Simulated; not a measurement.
# V_N-V_Al (−1) in a 54-atom cell of AlN (F-43m), part 2 of 2

Wanted: the geometry of V_N-V_Al at charge −1 in AlN (F-43m), and the states that it brings. We take a cell of 54 host atoms with 1 N and 1 Al taken out.

Plane-wave PAW DFT, r2SCAN and PBEsol; relaxation and single points of a defect supercell at fixed charge in a uniform background.

So far: The starting structure; Relaxing the atoms, r2SCAN.

## 3. Single point

Level of this step: plane-wave PAW DFT, r2SCAN; single point of a charged defect supercell on the structure relaxed with r2SCAN.

Defect states can disperse in a cell of this size, so the energy is taken again at a 2×2×2 shifted mesh, on the relaxed structure. This run also reports how far each state near the gap is spread, and the spin density at the nuclei.

The sampling is now a 2×2×2 shifted mesh.

qm1_M1.point/input.yaml reads:

```yaml
crystal:
  checkpoint: "../qm1_M1.relax.run"
  host: checkpoint
total_charge: -1
basis:
  ecutwfc: 500
  xc_grid: 2
hamiltonian:
  xc: r2scan
kpoints:
  mp_grid: { grid: [2, 2, 2], shift: [0.5, 0.5, 0.5] }
magnetization:
  spin_polarized: true
  initial_magnetization: 1
  spin_locking: { lock_magnetization: hard }
scf:
  occupations: { method: fermi_dirac, width: 0.01 }
  max_iter: 60
output:
  forces: true
  eigenvalues: true
  charged_corrections:
    epsilon: 4.64
    static_epsilon: 8.52
    defect_position: [0.375, 0.375, 0.541667]
  eigenstates: { localisation: true }
  populations: true
  efg: {}
checkpoint:
  read: "../qm1_M1.relax.run"
  write: "../qm1_M1.point.run"
  compress: false
  write_wavefunctions: false
  write_every: 100000
```

Started as:

```console
$ dft run input.yaml --threads 4 --pin off --max-ram 7536MiB --backend cpu --events-out ev --progress --plain --runs-dir out
```

Numbers of over 12 decimals in the logs are rounded to 6 here.

What it wrote:

```text
[...]
crystal.checkpoint: the structure is that of <dir>, a `relax` run, at its step 5: its result, under r2scan at a charge of -1 e; 52 atoms read, 0 with a starting moment; crystal.structure_sha256 for this input is
[...]
Crystal: 52 atoms, lattice volume = 563.217 Å³
Basis set: ecut = 500 eV, 14331 PW (Γ), exchange–correlation on 144×144×144 points (8 copies of the dense FFT grid, shifted against one another)
Bands: 157, of which v1, the nominal top of the filled ones, is band 105 counted from 1 (104 counted from 0)
Symmetry: 1 space group operations
[...]
k-points: 4 of 8 (time reversal used)
[...]
Stability of the state it starts from, as read at its close in the collinear treatment: not read, because the mixer in use, unlike msr1, does not test its closes by its own steps (another_mixer); its run was given moments
Starting moments: Σ|m| = 1 μB on 52 of 52 sites; this step starts from the density that it was given
[...]
SCF iter  16: F=-24123.440316 eV  HF=-24123.440316 eV  |F-HF|=1.82e-11  |Δ(HF+E_count)|=   2.22e-9  Δρ=2.99e-7 (↑2.69e-7 ↓2.99e-7)  dr2=1.40e-9  dr2_τ=1.23e-11  dr2_m=4.47e-11  M=1.000 μB ∫|m|=1.156 μB  ethr=5.60e-12  ⟨swp⟩=3.0  Hψ=2772  notcnv=0
SCF 1 converged in 16 iterations: F = -24123.440316 eV  dr2 = 1.40e-9
[...]
this state was not tested for a lower state beside it, because the mixer in use, unlike msr1, does not test its closes by its own steps (another_mixer; see scf.mixing.algorithm and scf.lower_state_search)
SCF converged after 16 iterations
Magnetization: 1.0000 μB (105.0000 up, 104.0000 down)
Absolute magnetization: 1.1587 μB (∫|ρ↑−ρ↓|, with the PAW one-centre terms)
[...]
Per-site moments (μB) at R_I (Å): [(7.788082282410444e-6, 0.778067), (-0.000920464, 0.774507), (-8.930239769219887e-5, 0.774507), [... 49 left out ...]
Free energy (F): -24123.440316 eV
[...]
Internal energy: -24123.440236 eV  (E = F + TS)
E sigma→0 (E₀):  -24123.440276 eV
Entropy (-TS):   -0.000080 eV (-0.002 meV/atom)
Fermi energy:    7.795978 (↑ 8.973972, ↓ 7.795978) eV
[...]
--- Forces (eV/Å), atoms counted from 1 ---
  atom   1  Al     0.05174413     0.04666479     0.09184693
  atom   2  N     -0.00606274     0.00431267    -0.10873704
  [... 9 atoms left out ...]
  atom  12  N     -0.06626478     0.03801403     0.04802314
  [... 4 atoms left out ...]
  atom  17  Al     0.00291046     0.00523061    -0.29241637
  [... 6 atoms left out ...]
  atom  24  N      0.04218421    -0.07024707     0.03857306
  [... 2 atoms left out ...]
  atom  27  Al    -0.00627414    -0.00090464     0.03459700
  atom  28  N     -0.12616635    -0.13117436    -0.08372411
  [... 2 atoms left out ...]
  atom  31  Al    -0.04650069    -0.07422261     0.01928925
  [... 1 atom left out ...]
  atom  33  Al     0.20978615    -0.23715543     0.14865660
  [... 4 atoms left out ...]
  atom  38  N     -0.02711138    -0.02684086     0.05767550
  [... 4 atoms left out ...]
  atom  43  Al    -0.07482421    -0.06855416     0.02153745
  [... 1 atom left out ...]
  atom  45  Al    -0.23981457     0.20034284     0.15044813
  [... 7 atoms left out ...]
  max |Σ_I F_I| component: 4.00e-2 eV/Å
--- PAW observables at the nuclei: V_zz in 10²¹ V/m², potentials from the cell's mean, atoms counted from 1 ---
  [... 22 lines on atoms farther from the defect left out ...]
  atom  12  N  V_zz =    +1.876381   η = 0.1202   by run symmetry: allowed
            electrostatic potential = -516.950755 V   contact ρ = 1410.281187 e/Å³   contact ρ_s (e/Å³): all electrons +0.305466, valence +0.575377
  [... 8 lines on atoms farther from the defect left out ...]
  atom  17  Al V_zz =    -1.832513   η = 0.2887   by run symmetry: allowed
[...]
atom  24  N  V_zz =    +5.242471   η = 0.0249   by run symmetry: allowed
[...]
atom  27  Al V_zz =    +2.337476   η = 0.3246   by run symmetry: allowed
[...]
atom  28  N  V_zz =    -0.324222   η = 0.5768   by run symmetry: allowed
[...]
atom  31  Al V_zz =    +2.135349   η = 0.2128   by run symmetry: allowed
[...]
atom  33  Al V_zz =    -2.450320   η = 0.0679   by run symmetry: allowed
[...]
atom  38  N  V_zz =    +1.057570   η = 0.4486   by run symmetry: allowed
[...]
atom  43  Al V_zz =    +2.238301   η = 0.2970   by run symmetry: allowed
[...]
atom  45  Al V_zz =    -2.364884   η = 0.1901   by run symmetry: allowed
[...]
--- Charged-cell corrections in eV (Makov–Payne, q = -1.000 e, ε = 4.640 of the electrons, 8.520 with the ions) ---
[...]
E_corr1          = +0.542689  (monopole, q²α_M/2εL)
  F Makov-Payne    = n/a  (the rows are of the electrons' constant alone; dft place-levels tells what screens the charge)
[...]
--- Band table (eV; the first three rows and the last of 8) ---
[...]
[... further k-points left out ...]
--- Löwdin populations: 52 sites ---
  site symbol       q [e]    m [muB]
     0     Al      1.8780     0.0002
     1      N      6.0736    -0.0010
  [... 9 atoms left out ...]
    11      N      6.0068     0.2730
  [... 4 atoms left out ...]
    16     Al      1.8918    -0.0092
  [... 6 atoms left out ...]
    23      N      5.9030     0.5273
  [... 2 atoms left out ...]
    26     Al      2.1149     0.0048
    27      N      6.0669     0.1296
  [... 2 atoms left out ...]
    30     Al      2.1281     0.0023
  [... 1 atom left out ...]
    32     Al      1.8908    -0.0048
  [... 4 atoms left out ...]
    37      N      6.0589     0.0010
  [... 4 atoms left out ...]
    42     Al      2.1246     0.0033
  [... 1 atom left out ...]
    44     Al      1.8905    -0.0054
  [... 7 atoms left out ...]
  spilling = 0.008712 (of n_electrons = 209.000000)
```

Elapsed: 2.1 min, on 4 threads of Arm Neoverse V1, shared host; peak memory 2.9 GiB; 8.2 min of CPU time.

The column dr2 measures how far the density is from self-consistency, as an energy; F and HF (Harris–Foulkes) agree once it is small.

Under r2SCAN at a 2×2×2 shifted mesh the largest force component on this structure is 0.29 eV/Å, so it isn't at rest in these settings.

States next to the filling edge at the first k-point, on the run's own zero (eigenstates.tsv). The participation number counts the atoms that a state is spread over, of 52; bands count from 0.

| spin | band | energy (eV) | occupation | participation | largest share on | share |
| --- | --- | --- | --- | --- | --- | --- |
| down | 98 | 6.029 | 1.00 | 15.5 | N12 | 0.17 |
| down | 99 | 6.107 | 1.00 | 22.7 | N28 | 0.12 |
| down | 100 | 6.151 | 1.00 | 14.2 | N28 | 0.19 |
| down | 101 | 6.432 | 1.00 | 6.9 | N28 | 0.27 |
| down | 102 | 7.032 | 1.00 | 10.7 | Al31 | 0.16 |
| down | 103 | 7.677 | 1.00 | 4.5 | N28 | 0.42 |
| down | 104 | 8.052 | 0.00 | 3.6 | N24 | 0.42 |
| down | 105 | 10.849 | 0.00 | 16.1 | Al31 | 0.13 |
| down | 106 | 11.212 | 0.00 | 17.7 | Al27 | 0.14 |
| down | 107 | 11.420 | 0.00 | 47.0 | Al3 | 0.04 |
| down | 108 | 11.620 | 0.00 | 43.7 | Al27 | 0.05 |
| up | 99 | 5.976 | 1.00 | 15.4 | N12 | 0.15 |
| up | 100 | 6.092 | 1.00 | 18.0 | N28 | 0.16 |
| up | 101 | 6.108 | 1.00 | 20.8 | N28 | 0.13 |
| up | 102 | 6.760 | 1.00 | 9.1 | N28 | 0.25 |
| up | 103 | 6.991 | 1.00 | 6.2 | N12 | 0.37 |
| up | 104 | 7.295 | 1.00 | 6.3 | N28 | 0.35 |
| up | 105 | 10.836 | 0.00 | 15.8 | Al27 | 0.13 |
| up | 106 | 11.186 | 0.00 | 16.7 | Al27 | 0.14 |
| up | 107 | 11.407 | 0.00 | 47.0 | Al3 | 0.04 |
| up | 108 | 11.603 | 0.00 | 44.2 | Al27 | 0.04 |
| up | 109 | 11.632 | 0.00 | 39.9 | Al43 | 0.06 |

Under r2SCAN at the first k-point of a 2×2×2 shifted mesh, the highest filled state is spin down, spread over 5 of 52 atoms, and the lowest empty one, 0.37 eV above it, is spin down, spread over 4 of 52 atoms.

Valence electrons by atom (Löwdin), nearest atoms first, with the excess over far atoms of the same element, which can also hold differences between inequivalent host sites (the log counts sites from 0):

| atom | distance from the centre (Å) | electrons | excess |
| --- | --- | --- | --- |
| Al31 | 2.34 | 2.128 | 0.247 |
| Al27 | 2.34 | 2.115 | 0.233 |
| Al43 | 2.34 | 2.125 | 0.243 |
| N28 | 2.53 | 6.067 | -0.002 |
| N12 | 2.55 | 6.007 | -0.062 |
| N24 | 2.58 | 5.903 | -0.166 |
| Al33 | 3.19 | 1.891 | 0.009 |
| Al17 | 3.20 | 1.892 | 0.010 |

The largest moments in the atoms' spheres: N24 0.35, N12 0.18, N28 0.09, N52 0.05, N34 0.03, N46 0.02 μB.

Isotropic hyperfine couplings from the contact spin densities (Fermi contact term with core polarisation, no dipolar part), the largest:

| atom | isotope | distance from the centre (Å) | contact spin density (e/Å³) | A (MHz) |
| --- | --- | --- | --- | --- |
| N24 | 14N | 2.58 | 0.559 | 26.8 |
| Al39 | 27Al | 3.21 | -0.137 | -23.6 |
| Al23 | 27Al | 3.23 | -0.125 | -21.5 |
| Al19 | 27Al | 3.91 | -0.122 | -21.1 |
| N12 | 14N | 2.55 | 0.305 | 14.6 |
| Al17 | 27Al | 3.20 | -0.0722 | -12.5 |
| Al11 | 27Al | 3.22 | -0.0685 | -11.8 |
| Al7 | 27Al | 3.88 | -0.0647 | -11.2 |
| Al27 | 27Al | 2.34 | 0.0428 | 7.4 |
| N28 | 14N | 2.53 | 0.132 | 6.3 |

## 4. Single point, PBEsol

PBEsol on the same structure is run to see how far the result rests on the functional, though not on the errors that semilocal functionals share.

qm1_M1.pbesol/input.yaml, as its differences from qm1_M1.point/input.yaml of step 3:

```diff
@@ -5,6 +5,6 @@
 basis:
-  ecutwfc: 500
+  ecutwfc: 420
   xc_grid: 2
 hamiltonian:
-  xc: r2scan
+  xc: pbesol
 kpoints:
@@ -25,8 +25,4 @@
     defect_position: [0.375, 0.375, 0.541667]
-  eigenstates: { localisation: true }
-  populations: true
-  efg: {}
 checkpoint:
-  read: "../qm1_M1.relax.run"
-  write: "../qm1_M1.point.run"
+  write: "../qm1_M1.pbesol.run"
   compress: false
```

What it wrote:

```text
[...]
Crystal: 52 atoms, lattice volume = 563.217 Å³
Basis set: ecut = 420 eV, 10969 PW (Γ), exchange–correlation on 128×128×128 points (8 copies of the dense FFT grid, shifted against one another)
Bands: 157, of which v1, the nominal top of the filled ones, is band 105 counted from 1 (104 counted from 0)
Symmetry: 1 space group operations
[...]
k-points: 4 of 8 (time reversal used)
[...]
Starting moments: Σ|m| = 1 μB on 2 of 52 sites
[...]
SCF iter   1: F=—  HF=-23570.425532 eV  |F-HF|=—  |Δ(HF+E_count)|=         —  Δρ=6.36e-2 (↑6.09e-2 ↓6.36e-2)  dr2=1.12e2  dr2_m=2.57e-1  M=1.000 μB ∫|m|=1.174 μB  β_m=0.30  ethr=3.10e-3  ⟨swp⟩=5.2  Hψ=5084  notcnv=0  defer=210
[...]
[... 9 atoms left out ...]
  atom  12  N     -0.09146699     0.07600790     0.12893554
  [... 4 atoms left out ...]
  atom  17  Al     0.07047228    -0.07177057    -0.20730663
  [... 6 atoms left out ...]
  atom  24  N      0.08304673    -0.11568111     0.10576134
  [... 2 atoms left out ...]
  atom  27  Al     0.03563283     0.07761917     0.05412658
  atom  28  N     -0.17854083    -0.21732603    -0.16433703
  [... 2 atoms left out ...]
  atom  31  Al    -0.09986623    -0.04149445    -0.00918688
  [... 1 atom left out ...]
  atom  33  Al     0.28285105    -0.29107410     0.23636098
  [... 4 atoms left out ...]
  atom  38  N     -0.05376889    -0.02637576     0.10281092
  [... 4 atoms left out ...]
  atom  43  Al    -0.02712711    -0.08583730    -0.05752480
  [... 1 atom left out ...]
  atom  45  Al    -0.34991515     0.25282108     0.17906057
  [... 7 atoms left out ...]
  max |Σ_I F_I| component: 2.22e-5 eV/Å
[...]
E_corr1          = +0.542689  (monopole, q²α_M/2εL)
[...]
--- Band table (eV; the first three rows and the last of 8) ---
[...]
[... further k-points left out ...]
[key lines of the parts left out:]
SCF converged after 16 iterations
Magnetization: 1.0000 μB (105.0000 up, 104.0000 down)
Free energy (F): -23538.196661 eV
Fermi energy:    7.702680 (↑ 8.762102, ↓ 7.702680) eV
```

It took 60 s on 4 threads; peak memory 2.1 GiB; 3.8 min of CPU time.

Under PBEsol at a 2×2×2 shifted mesh the largest force component on this structure is 0.39 eV/Å, so it isn't at rest in these settings. Filled and empty levels lie 0.06 eV apart.

The largest moments in the atoms' spheres: N24 0.28, N12 0.19, N28 0.09, N52 0.05, N34 0.03, N46 0.02 μB.

From the caveats of place-levels on the r2SCAN run of this state at a 2×2×2 shifted mesh, each cut to its opening words:

- charge −1 (1 μB): it parts from the run at its places by a charge that spreads by about 1.8 Å along one vector (1.3 Å or more is wide), by its potential at epsilon 4.64, taken [...]
- charge −1 (1 μB): the host's ions (past the first shell or, of a walk that freed a part, those that it held) aren't shown at rest: they stand up to 0.060 Å off their sites, 0.81 [...]
- charge −1 (1 μB): the far atoms show a dipole or second moment of the defect's charge, for which the correction takes or leaves out 0.406 eV: further moments aren't read, and [...]
- charge −1 (1 μB): its displacements don't fall off away from the defect: farther atoms stand 0.012 Å off the host's places
- charge −1 (1 μB): flagged: stability check not made

## 5. Summary of results

- charge: −1
- total moment: 1.00 μB, locked in the input
- energy gained in the first finished relaxation of this state as set up: 2.39 eV, from the randomly displaced start
- largest displacement from the ideal sites (r2SCAN): 0.22 Å
- atoms nearest to the centre (r2SCAN): Al 2.34, Al 2.34, Al 2.34, N 2.53, N 2.55, N 2.58 Å
- correction by place-levels, image charge and alignment (r2SCAN): 0.80 eV
- highest filled state at the first k-point: spin down, spread over 5 of 52 atoms
- lowest empty state at the first k-point: 0.37 eV above it, spin down, spread over 4 of 52 atoms
- largest moment in an atom's sphere: 0.35 μB on N24
- largest moment in an atom's sphere: 0.28 μB on N24

What this shows: At charge −1 the cell relaxes by 2.39 eV from its start (a figure that depends in part on that start) in its first finished relaxation; after the last one (r2SCAN) atoms stand up to 0.22 Å from the ideal sites; at the first k-point the highest filled state is spread over 5 of 52 atoms and the lowest empty one lies 0.37 eV above it. place-levels (r2SCAN) holds charge −1 at 1 μB, and puts (0/−1) at 1.87 eV and (−1/−2) at 2.45 eV above the valence top, with a gap of 3.93 eV. The energy fell by 2.390 eV from the randomly displaced start; against the sites as typed, N24 ends farthest off, by 0.22 Å, once the mean shift is taken out. Under r2SCAN at a 2×2×2 shifted mesh the largest force component on this structure is 0.29 eV/Å, so it isn't at rest in these settings. Against a neutral run at the same places, place-levels reads the difference in charge as wide (1.80 Å where it is widest against the cell, wide from 1.31 Å); the carrier so read can be that of either run. Limits: r2SCAN makes the gap too small and tends to spread out bound carriers; force components of up to 0.29 eV/Å remain in a run at the final settings.

[Logs are printed without paths, hosts, clocks, repeated set-up lines and the standing remarks that a program may print on its own settings, such as how far it seeks lower states.]

[Hosts, paths, dates, database ids (printed as entryN), source tags and the programs' standing remarks are cut or masked in the printed files.]

[A defect's name tells the site on which it was built; relaxed atoms can leave that site.]

[For some hosts the program warned that the k-mesh of the response run may be too coarse for force constants and the static dielectric constant; such warnings are not shown here.]
